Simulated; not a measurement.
# Angle-resolved view of the (211) face of bcc W (8-atom slab), part 2 of 4

Aim: the bands that angle-resolved photoemission would see on the (211) face of bcc W (8-atom slab), and the vacuum level.

DFT, r2SCAN, plane-wave PAW, default files, scalar-relativistic (the session's first sound run).

So far, work function, upper face (eV): step 3 (relaxation) 4.30.

## (4) Bands by layer

This is the main run. States are solved along the surface zone's path and weighed by where they lie along the normal, since photoemission sees the top layers.

Contents of input.yaml:

```yaml
crystal:
  lattice:
    - [5.2480446539, 0.0, 0.0]
    - [-6.6793295595, 2.3372784635, 0.0]
    - [0.0, 0.0, 22.0438549764]
  atoms:
    - { symbol: W, position: [0.7806659009, 0.7806659009, 0.6972650927] }
    - { symbol: W, position: [0.4257255658, 0.9257255658, 0.6472197509] }
    - { symbol: W, position: [0.0746276126, 0.0746276126, 0.5881390835] }
    - { symbol: W, position: [0.7499999998, 0.2499999998, 0.529304749] }
    - { symbol: W, position: [0.4166666668, 0.4166666668, 0.470695251] }
    - { symbol: W, position: [0.0920390541, 0.5920390541, 0.4118609165] }
    - { symbol: W, position: [0.7409411009, 0.7409411009, 0.3527802491] }
    - { symbol: W, position: [0.3860007658, 0.8860007658, 0.3027349073] }
kpoints:
  mp_grid: { grid: [22, 22, 1] }
scf:
  occupations: { method: fermi_dirac, width: 0.05 }
  n_extra_bands: 10
hamiltonian:
  xc: r2scan
  pseudopotentials: { kind: paw }
output:
  forces: true
  write_potential: true
  volumetric_format: []
  efg: { contact_densities: true }
  dos:
    projected: true
    de: 0.05
    e_range: [-30, 12]
    method: { smearing: { sigma: 0.15, scheme: gaussian } }
  eigenstates:
    kpoints:
      - [0.5, 0.0, 0.0]
      - [0.45833333, 0.0, 0.0]
      - [0.41666667, 0.0, 0.0]
      - [0.375, 0.0, 0.0]
      - [0.33333333, 0.0, 0.0]
      - [0.29166667, 0.0, 0.0]
      # [... 40 more points ...]
      - [0.25, -0.25, 0.0]
      - [0.375, -0.375, 0.0]
    e_range: [-8.0, 4.0]
    unfold:
      supercell_matrix: [[1, 0, 0], [0, 1, 0], [0, 0, 1]]
      layers:
        axis: 3
        edges: [0.121278, 0.426569, 0.426669, 0.57333, 0.57343, 0.878721]
```

On the command line:

```console
> dft run input.yaml --threads 4 --pin off --max-ram 8192MiB --backend cpu --events-out ev --progress --plain --runs-dir out
```

Numbers of over 12 decimals in the logs are rounded to 6 here.

The program printed:

```text
[...]
Crystal: 8 atoms, lattice volume = 270.393 Å³
Basis set: ecut = 500 eV, 6773 PW (Γ), FFT grids on a1+a2, −2a1−a2, a3, exchange–correlation on 80×144×648 points (64 copies of the dense FFT grid, shifted against one another)
Bands: 66, of which v1, the nominal top of the filled ones, is band 56 counted from 1 (55 counted from 0)
Symmetry: 4 space group operations
[...]
k-points: 144 of 484
[...]
SCF iter   1: F=—  HF=-83172.598093 eV  |F-HF|=—  |Δ(HF+E_count)|=         —  Δρ=7.87e-3  dr2=1.47e0  dr2_τ=4.14e-1  ethr=1.77e-3  ⟨swp⟩=9.8  Hψ=47119  notcnv=0  defer=18
[...]
SCF iter   8: F=-83172.702242 eV  HF=-83172.702242 eV  |F-HF|=6.58e-9  |Δ(HF+E_count)|=   4.31e-7  Δρ=3.98e-6  dr2=7.84e-8  dr2_τ=9.32e-9  ethr=8.93e-11  ⟨swp⟩=19.3  Hψ=95822  notcnv=0
SCF 1 converged in 8 iterations: F = -83172.702242 eV  dr2 = 7.84e-8
[...]
SCF converged after 8 iterations
Free energy (F): -83172.702242 eV
[...]
Internal energy: -83172.664062 eV  (E = F + TS)
E sigma→0 (E₀):  -83172.683152 eV
Entropy (-TS):   -0.038181 eV (-4.773 meV/atom)
Fermi energy:    8.297134 eV
[...]
--- Forces (eV/Å), atoms counted from 1 ---
  atom   1  W     -0.00612764     0.01000640     0.00235293
  atom   2  W      0.00196420    -0.00320752    -0.00949945
  atom   3  W      0.00693115    -0.01131852    -0.00008855
  atom   4  W      0.06115785    -0.09987036     0.52640860
  atom   5  W     -0.06115785     0.09987036    -0.52640860
  atom   6  W     -0.00693115     0.01131852     0.00008855
  atom   7  W     -0.00196420     0.00320752     0.00949945
  atom   8  W      0.00612764    -0.01000640    -0.00235293
  max |Σ_I F_I| component: 3.82e-17 eV/Å
[...]
atom   1  W  V_zz =   +38.528799   η = 0.1565   by run symmetry: allowed
            electrostatic potential = -14804.012778 V   contact ρ = 8818111.831532 e/Å³
  atom   2  W  V_zz =   +14.007574   η = 0.6024   by run symmetry: allowed
            electrostatic potential = -14803.995249 V   contact ρ = 8818073.076342 e/Å³
  atom   3  W  V_zz =    -8.868756   η = 0.2577   by run symmetry: allowed
            electrostatic potential = -14803.926895 V   contact ρ = 8818076.069823 e/Å³
  atom   4  W  V_zz =    +3.814244   η = 0.1435   by run symmetry: allowed
            electrostatic potential = -14803.956500 V   contact ρ = 8818059.095210 e/Å³
  atom   5  W  V_zz =    +3.814244   η = 0.1435   by run symmetry: allowed
            electrostatic potential = -14803.956500 V   contact ρ = 8818059.095210 e/Å³
  atom   6  W  V_zz =    -8.868756   η = 0.2577   by run symmetry: allowed
            electrostatic potential = -14803.926895 V   contact ρ = 8818076.069823 e/Å³
  atom   7  W  V_zz =   +14.007574   η = 0.6024   by run symmetry: allowed
            electrostatic potential = -14803.995249 V   contact ρ = 8818073.076342 e/Å³
  atom   8  W  V_zz =   +38.528799   η = 0.1565   by run symmetry: allowed
            electrostatic potential = -14804.012778 V   contact ρ = 8818111.831532 e/Å³
--- Band table (eV; the first three rows and the last of 144) ---
  k-point 0: bands = [... 52 lower, 6.9490, 7.1799, 7.2302, 7.6363, 7.6373, 8.5146, 9.5108, 9.6438, ... 6 higher]
  k-point 1: bands = [... 52 lower, 6.9782, 7.1424, 7.3077, 7.5419, 7.6905, 8.5174, 9.1479, 9.5645, ... 6 higher]
  k-point 2: bands = [... 52 lower, 6.9892, 7.1583, 7.3050, 7.5778, 7.7617, 8.4861, 8.7232, 9.1579, ... 6 higher]
  k-point 143: bands = [... 52 lower, 6.8544, 6.8544, 8.0975, 8.0975, 9.7458, 9.7458, 9.8927, 9.8927, ... 6 higher]
```

Elapsed: 3.5 min, on 4 threads of Arm Neoverse N1, shared host; peak memory 2.7 GiB.

This step gave:

- free energy: -83172.7022 eV
- energy at zero smearing: -83172.6832 eV
- smearing term TS: 0.03818 eV
- Fermi energy: 8.297 eV
- share of occupied states in no projected shell: 0.0236 of the occupied states in the window
- DOS at the Fermi level: 4.661 states/eV/cell
- work function, upper face: 4.302 eV
- work function, lower face: 4.302 eV

A(k,E), total over k along the path and E. Zero: Fermi level.

Ten even steps from '0' (0.1 eV⁻¹) to '9' (8.3 eV⁻¹), each cell a mean:
```
445544434435586436445544344479
343445453443457544435423444635
013234313453432464222442643131
222334212433330433215432242110
233113111333312243131332331132
003442433212102211200135223332
222664455443330243222245444410
224344687565455565123323557765
244577745755545676223565765565
134557575774335687643335786756
656666556446348745654445456547
467885565567546646766667655565
964534434655895366676686554355
322431001343340023332344321000
224123233444420144431352333200
666533423246530324345534323220
353443232222344222557533433334
442233201111101320146322121121
221211121111345300220221111234
000011121011014001100000001224
000000000010002210100000100003
000001000100001001000000010000
```
Columns: k along the path (Å⁻¹) from 0 to 6.97 (not evenly spaced); rows upwards: E (eV) from -7.7 to 1.92.

A(k,E), top over k along the path and E. Zero: Fermi level.

Ten even steps from '_' (0.02 eV⁻¹) to '@' (2.71 eV⁻¹), each cell a mean:
```
==++++++++==++====++--++**@@**++==****++++**++==--======##@@
--++====++++++##======--++####**==++==--++==::======++##==**
__..--::--++==..====**--++--::++**++::::::++++--**++==..==..
----::--====--::--++====--==__++====..::**++==::::++--::..__
::++++::::==....::==--====::::--++--::++::--==--====....==--
__..==**++::++--==::::--..__----....==..__..--**----======::
::::::####++++****++++==----__--++==--::::::==##********::__
::::++==++++##@@%%##%%**==++**++##**..::==--::--##**%%%%**++
--++++**%%####==++##**++++++**######::::--++##**##**++++****
::--==++**##++##++####--====****%%**%%==----==++####++##++**
%%**************##====**====####==++****==++++++==++**++++##
==##%%%%%%++++++++++**%%++==##**++##%%******##%%**++++++**##
%%**==++--==------**++++@@@@==--******##****%%****==----====
==----++--..____..--++----==____--==--------======::..______
::::==..--==::----======--..__::====++--::--==::--==--::____
##**++==----==----::--++++--__==::----++**++--==::::==----__
==++--====::--==::..::::==++++::::::==++**++------::--==++++
----::..--::..__......::..__::--::....--==::::::........::::
........................::--++--____::..__..............::++
________......::..__..______==____::____________..__::::::--
__________________....______::::::______________..________::
__________..______..________..____..______________..________
```
Columns: k along the path (Å⁻¹) from 0 to 6.97 (not evenly spaced); rows upwards: E (eV) from -7.7 to 1.92.

A(k,E), middle over k along the path and E. Zero: Fermi level.

Values in eV⁻¹, 12 rows by 16 columns, each cell a mean:
```
1.10 1.22 1.11 1.17 1.08 0.94 1.06 1.84 0.95 1.12 1.08 1.03 0.88 0.97 1.16 1.79
0.32 0.77 0.85 0.56 0.55 1.11 0.84 0.56 1.07 0.84 0.56 0.92 0.82 0.98 0.36 0.41
0.20 0.45 0.57 0.45 0.48 0.65 0.47 0.41 0.63 0.58 0.23 0.47 0.57 0.66 0.37 0.49
0.47 0.62 0.77 0.73 0.83 0.55 0.63 0.48 0.46 0.59 0.45 0.56 0.80 0.59 0.88 0.43
0.64 1.08 1.29 1.73 1.62 1.37 1.31 1.15 1.60 0.76 0.76 1.24 1.13 1.61 1.58 1.41
0.74 1.51 2.06 1.72 1.71 1.75 0.97 1.61 1.98 1.72 0.96 1.03 1.36 1.95 1.67 1.65
2.01 1.71 1.71 1.62 1.68 1.53 1.89 1.68 1.53 1.74 2.01 1.74 1.91 1.57 1.73 1.78
0.80 0.90 0.54 0.57 0.77 1.20 1.12 0.72 0.63 1.13 0.69 0.88 1.33 0.67 0.55 0.26
1.59 1.71 0.88 0.64 0.73 1.38 1.50 0.55 0.67 1.39 1.27 1.42 1.20 1.02 0.72 0.26
1.56 0.78 1.32 0.85 0.67 0.43 0.80 0.39 0.98 0.46 1.79 1.46 0.90 0.77 0.68 0.58
0.43 0.57 0.40 0.50 0.45 0.29 0.56 1.36 0.41 0.34 0.39 0.27 0.37 0.29 0.61 1.26
0.03 0.03 0.23 0.08 0.07 0.27 0.04 0.59 0.20 0.39 0.04 0.03 0.14 0.19 0.06 0.49
```
Columns: k along the path (Å⁻¹) from 0 to 6.97 (not evenly spaced); rows upwards: E (eV) from -7.7 to 1.92.

Peaks of A(k,E) at the labelled points: for each region the eleven nearest the zero at most, each over 6 % of that point's highest, and the highest may be left out; weight and spread sum the levels within three half widths or 0.3 eV, so near peaks share levels. Peaks of the spectral function, the first 40 of 138 rows:

| point | weight on | E (eV) | A (1/eV) | weight near the peak | rms spread of levels (eV) |
| --- | --- | --- | --- | --- | --- |
| (½,0) | total | -2.76 | 9.315 | 4 | 0.144 |
| (½,0) | total | -2.54 | 5.294 | 3 | 0.106 |
| (½,0) | total | -1.78 | 4.417 | 1 | 0 |
| (½,0) | total | -1.48 | 4.395 | 1 | 0 |
| (½,0) | total | -0.84 | 4.157 | 1 | 0 |
| (½,0) | total | 0.16 | 4.26 | 1 | 0 |
| (½,0) | total | 0.56 | 4.234 | 1 | 0 |
| (½,0) | total | 1.44 | 4.596 | 2 | 0.143 |
| (½,0) | total | 1.74 | 5.868 | 3 | 0.169 |
| (½,0) | total | 1.82 | 5.792 | 2 | 0.058 |
| (½,0) | top | -2.54 | 2.047 | 1.346 | 0.1 |
| (½,0) | top | -1.78 | 1.751 | 0.397 | 0 |
| (½,0) | top | -1.48 | 1.764 | 0.404 | 0 |
| (½,0) | top | -0.84 | 1.286 | 0.305 | 0 |
| (½,0) | top | 0.16 | 1.957 | 0.465 | 0 |
| (½,0) | top | 0.56 | 1.774 | 0.42 | 0 |
| (½,0) | top | 1.44 | 1.811 | 0.722 | 0.142 |
| (½,0) | top | 1.74 | 1.915 | 1.053 | 0.174 |
| (½,0) | top | 1.82 | 1.908 | 0.649 | 0.058 |
| (½,0) | middle | -2.94 | 0.823 | 0.187 | 0.072 |
| (½,0) | middle | -2.54 | 1.197 | 0.308 | 0.074 |
| (½,0) | middle | -1.78 | 0.914 | 0.205 | 0 |
| (½,0) | middle | -1.48 | 0.866 | 0.192 | 0 |
| (½,0) | middle | -0.84 | 1.583 | 0.39 | 0 |
| (½,0) | middle | 0.56 | 0.686 | 0.16 | 0 |
| (½,0) | middle | 1.44 | 0.973 | 0.556 | 0.136 |
| (½,0) | middle | 1.74 | 2.036 | 0.894 | 0.15 |
| (½,0) | middle | 1.82 | 1.972 | 0.701 | 0.058 |
| Γ | total | -2.22 | 10.99 | 4 | 0.113 |
| Γ | total | -1.98 | 5.761 | 4 | 0.113 |
| Γ | total | -1.36 | 9.766 | 5 | 0.163 |
| Γ | total | -1.1 | 8.532 | 4 | 0.13 |
| Γ | total | -0.66 | 8.515 | 2 | 0 |
| Γ | total | 0.22 | 4.236 | 1 | 0 |
| Γ | total | 1.34 | 9.128 | 3 | 0.066 |
| Γ | total | 1.86 | 5.984 | 2 | 0.059 |
| Γ | top | -2.24 | 3.315 | 1.326 | 0.125 |
| Γ | top | -1.98 | 2.292 | 1.326 | 0.125 |
| Γ | top | -1.5 | 2.714 | 1.127 | 0.078 |
| Γ | top | -1.36 | 3.391 | 1.938 | 0.172 |

The DOS has structure finer than the step of the table below, so its rows give means over 0.5 eV, whole bins alone (the curve runs from -11.5 to 1.62 eV). Peaks (eV: height): total -5.17: 7.70, -3.27: 13.1; W 5d -4.88: 6.19, -3.27: 12.3; W 6s -6.17: 1.67, -5.28: 1.59, -1.68: 0.834; W 6p* -1.77: 0.484, -0.28: 0.506, 0.23: 0.509, 1.32: 0.576.

* holds the states left over by the projection beside any projected weight of its own. DOS against E, zero at the Fermi level; means over each step; values in states/eV/cell:

| E (eV) | total | W 5d | W 6s | W 6p* |
| --- | --- | --- | --- | --- |
| -10.5 | 0 | 0 | 0 | 0 |
| -10.0 | 0.0117 | 4.6e-5 | 0.0115 | 1.1e-4 |
| -9.5 | 0.252 | 0.00152 | 0.248 | 0.00322 |
| -9.0 | 0.334 | 0.00493 | 0.323 | 0.00669 |
| -8.5 | 0.473 | 0.0174 | 0.443 | 0.0123 |
| -8.0 | 0.779 | 0.0511 | 0.705 | 0.0229 |
| -7.5 | 0.886 | 0.101 | 0.756 | 0.0294 |
| -7.0 | 1.14 | 0.228 | 0.872 | 0.0384 |
| -6.5 | 2.52 | 1.06 | 1.40 | 0.0646 |
| -6.0 | 4.31 | 2.74 | 1.49 | 0.0826 |
| -5.5 | 5.40 | 3.92 | 1.37 | 0.106 |
| -5.0 | 7.40 | 6.02 | 1.23 | 0.142 |
| -4.5 | 5.57 | 4.74 | 0.713 | 0.122 |
| -4.0 | 4.55 | 4.05 | 0.398 | 0.107 |
| -3.5 | 10.8 | 10.2 | 0.368 | 0.226 |
| -3.0 | 10.5 | 9.76 | 0.458 | 0.258 |
| -2.5 | 9.67 | 8.76 | 0.581 | 0.326 |
| -2.0 | 9.80 | 8.63 | 0.731 | 0.437 |
| -1.5 | 8.86 | 7.66 | 0.737 | 0.460 |
| -1.0 | 6.16 | 5.30 | 0.508 | 0.344 |
| -0.5 | 4.52 | 3.50 | 0.598 | 0.416 |
| 0.0 | 4.82 | 3.85 | 0.526 | 0.444 |
| 0.5 | 5.20 | 4.39 | 0.406 | 0.401 |
| 1.0 | 6.75 | 5.85 | 0.426 | 0.478 |

This run's widths, added to any smearing of the DOS itself: Gaussian 0.1 eV, Lorentzian 0.2 eV. The intensity by binding energy, zero at the Fermi level; values in % of the maximum within 13 eV:

| binding energy (eV) | 21.2 eV | 60 eV | 1486.7 eV | 5414.7 eV | 9251.7 eV |
| --- | --- | --- | --- | --- | --- |
| -1.0 | 1.37 | 1.44 | 1.37 | 1.41 | 1.46 |
| -0.5 | 2.63 | 2.78 | 2.64 | 2.71 | 2.83 |
| 0.0 | 17.4 | 18.5 | 17.5 | 18.0 | 19.0 |
| 0.5 | 33.8 | 36.4 | 33.9 | 35.2 | 37.2 |
| 1.0 | 50.5 | 54.5 | 50.2 | 50.9 | 52.3 |
| 1.5 | 70.0 | 74.4 | 69.7 | 70.8 | 72.7 |
| 2.0 | 78.4 | 81.0 | 78.4 | 79.4 | 81.0 |
| 2.5 | 80.1 | 81.9 | 80.1 | 80.6 | 81.6 |
| 3.0 | 86.9 | 88.2 | 86.7 | 86.8 | 87.0 |
| 3.5 | 89.2 | 87.7 | 89.4 | 89.3 | 89.2 |
| 4.0 | 41.7 | 41.2 | 42.2 | 43.0 | 44.0 |
| 4.5 | 44.3 | 43.6 | 45.3 | 46.8 | 49.1 |
| 5.0 | 52.7 | 51.6 | 54.6 | 57.3 | 61.4 |
| 5.5 | 35.7 | 34.7 | 38.1 | 41.5 | 46.6 |
| 6.0 | 25.3 | 24.2 | 28.0 | 31.8 | 37.6 |
| 6.5 | 11.1 | 10.8 | 13.6 | 17.4 | 23.1 |
| 7.0 | 3.81 | 3.84 | 5.49 | 8.06 | 12.0 |
| 7.5 | 2.03 | 2.11 | 3.46 | 5.67 | 9.06 |
| 8.0 | 1.25 | 1.34 | 2.54 | 4.53 | 7.59 |
| 8.5 | 0.751 | 0.820 | 1.60 | 2.91 | 4.92 |
| 9.0 | 0.510 | 0.563 | 1.14 | 2.12 | 3.61 |
| 9.5 | 0.384 | 0.425 | 0.860 | 1.59 | 2.72 |
| 10.0 | 0.299 | 0.305 | 0.377 | 0.496 | 0.680 |
| 10.5 | 0.251 | 0.253 | 0.283 | 0.332 | 0.408 |
| 11.0 | 0.215 | 0.216 | 0.235 | 0.267 | 0.316 |

Maxima picked by a test of local sharpness, so broad peaks and shoulders can be missing; peaks within 0.45 eV of a curve's cut are left out. Valence peaks, by row:

| photon energy (eV) | binding energy (eV) | height (% of the maximum within 13 eV) | main shell | its share (%) |
| --- | --- | --- | --- | --- |
| 21.2 | 4.9 | 53.05 | W 5d | 99.71 |
| 21.2 | 3.3 | 100 | W 5d | 99.75 |
| 21.2 | 2.65 | 81.69 | W 5d | 99.66 |
| 60 | 4.9 | 51.99 | W 5d | 99.44 |
| 60 | 3.25 | 100 | W 5d | 99.81 |
| 60 | 2.65 | 83.52 | W 5d | 99.76 |
| 60 | 1.8 | 81.5 | W 5d | 99.66 |
| 1487 | 4.95 | 54.86 | W 5d | 95.93 |
| 1487 | 3.3 | 100 | W 5d | 98.89 |
| 1487 | 2.65 | 81.54 | W 5d | 98.49 |
| 5415 | 5 | 57.39 | W 5d | 89.89 |
| 5415 | 3.3 | 100 | W 5d | 97.28 |
| 5415 | 2.65 | 81.93 | W 5d | 96.31 |
| 9252 | 5.05 | 61.58 | W 5d | 81.1 |
| 9252 | 3.3 | 100 | W 5d | 94.89 |
| 9252 | 2.65 | 82.63 | W 5d | 93.14 |
| 9252 | 2.2 | 81.63 | W 5d | 91.23 |

From the Fermi level. Planar mean, electrostatic potential against z:

| z (Å) | planar mean, electrostatic potential (eV) |
| --- | --- |
| 0 | 4.30 |
| 1 | 4.30 |
| 2 | 4.30 |
| 3 | 4.30 |
| 4 | 4.23 |
| 5 | 3.54 |
| 6 | -3.86 |
| 7 | -14.3 |
| 8 | -12.9 |
| 9 | -13.0 |
| 10 | -12.3 |
| 11 | -12.0 |
| 12 | -12.4 |
| 13 | -13.0 |
| 14 | -12.7 |
| 15 | -14.4 |
| 16 | -4.61 |
| 17 | 3.46 |
| 18 | 4.23 |
| 19 | 4.30 |
| 20 | 4.30 |
| 21 | 4.30 |

Shapes are the site's partial DOS without matrix elements, which overweights lines from ligand s bands. Table of intensity, W L-beta5 by emission energy less the core level's binding energy, zero at the Fermi level; read off at these points:

| emission energy less the core level's binding energy (eV) | intensity, W L-beta5 (% of the unpolarised maximum) |
| --- | --- |
| -11.00 | 12.8 |
| -10.50 | 14.5 |
| -10.00 | 16.7 |
| -9.50 | 19.3 |
| -9.00 | 22.5 |
| -8.50 | 26.5 |
| -8.00 | 31.3 |
| -7.50 | 37.2 |
| -7.00 | 44.2 |
| -6.50 | 52.2 |
| -6.00 | 60.8 |
| -5.50 | 69.7 |
| -5.00 | 78.3 |
| -4.50 | 86.1 |
| -4.00 | 92.7 |
| -3.50 | 97.6 |
| -3.00 | 99.9 |
| -2.88 | 100.0 |
| -2.50 | 99.2 |
| -2.00 | 95.4 |
| -1.50 | 88.9 |
| -1.00 | 80.4 |
| -0.50 | 70.6 |
| 0.00 | 60.6 |
| 0.50 | 51.1 |
| 1.00 | 42.7 |

The spectra weight each projected shell by its atomic cross section (Dirac–Hartree–Slater) and angular factor, for linear light with the analyser at 10° from the polarisation. Broadening, on top of any smearing of the DOS itself: a Gaussian of 0.1 eV and a Lorentzian of 0.2 eV plus 0 times the binding energy (full widths), Fermi edge at 20 K. Each atom is damped by exp[−depth/(λ cos θ)], θ = 30° from the normal, λ from the universal curve. Curves are cut 10 eV under the photon energy, above any shell that the free atom's threshold puts out of reach, or at the lower edge of the window: 11.2 eV at 21.2 eV, 11.5 eV at 60 eV, 11.5 eV at 1486.7 eV, 11.5 eV at 5414.7 eV and 11.5 eV at 9251.7 eV. A star in tables and legends marks shells that hold the states left over by the projection (2.4 % of the filled ones), a stand-in for orbitals that the files don't project on. Dipole terms alone, which is rough above 3 keV; no background, satellites or final-state effects.

How the area divides among the shells (%):

| shell | 21.2 eV | 60 eV | 1486.7 eV | 5414.7 eV | 9251.7 eV |
| --- | --- | --- | --- | --- | --- |
| W 6s | 0.1 | 0.4 | 3.6 | 8.7 | 15.8 |
| W 5d | 99.5 | 99.4 | 96.1 | 90.6 | 83.2 |

Cross sections used, in Mb an electron:

| shell | 21.2 eV | 60 eV | 1486.7 eV | 5414.7 eV | 9251.7 eV |
| --- | --- | --- | --- | --- | --- |
| W 6s | 0.033 | 0.014 | 2.4e-4 | 2.6e-5 | 9.4e-6 |
| W 5d | 5.5 | 0.55 | 0.0015 | 6.4e-5 | 1.2e-5 |

(Part 2 of 4 ends here.)

[Logs are printed without paths, hosts, clocks, repeated set-up lines and the standing remarks that a program may print on its own settings, such as how far it seeks lower states.]

[Hosts, paths, dates, database ids (printed as entryN), source tags and the programs' standing remarks are cut or masked in the printed files.]

[Maps of the electrostatic potential energy from the program leave out the sawtooth potential of an applied field or a dipole correction, so their vacuum need not be flat; work functions include it.]
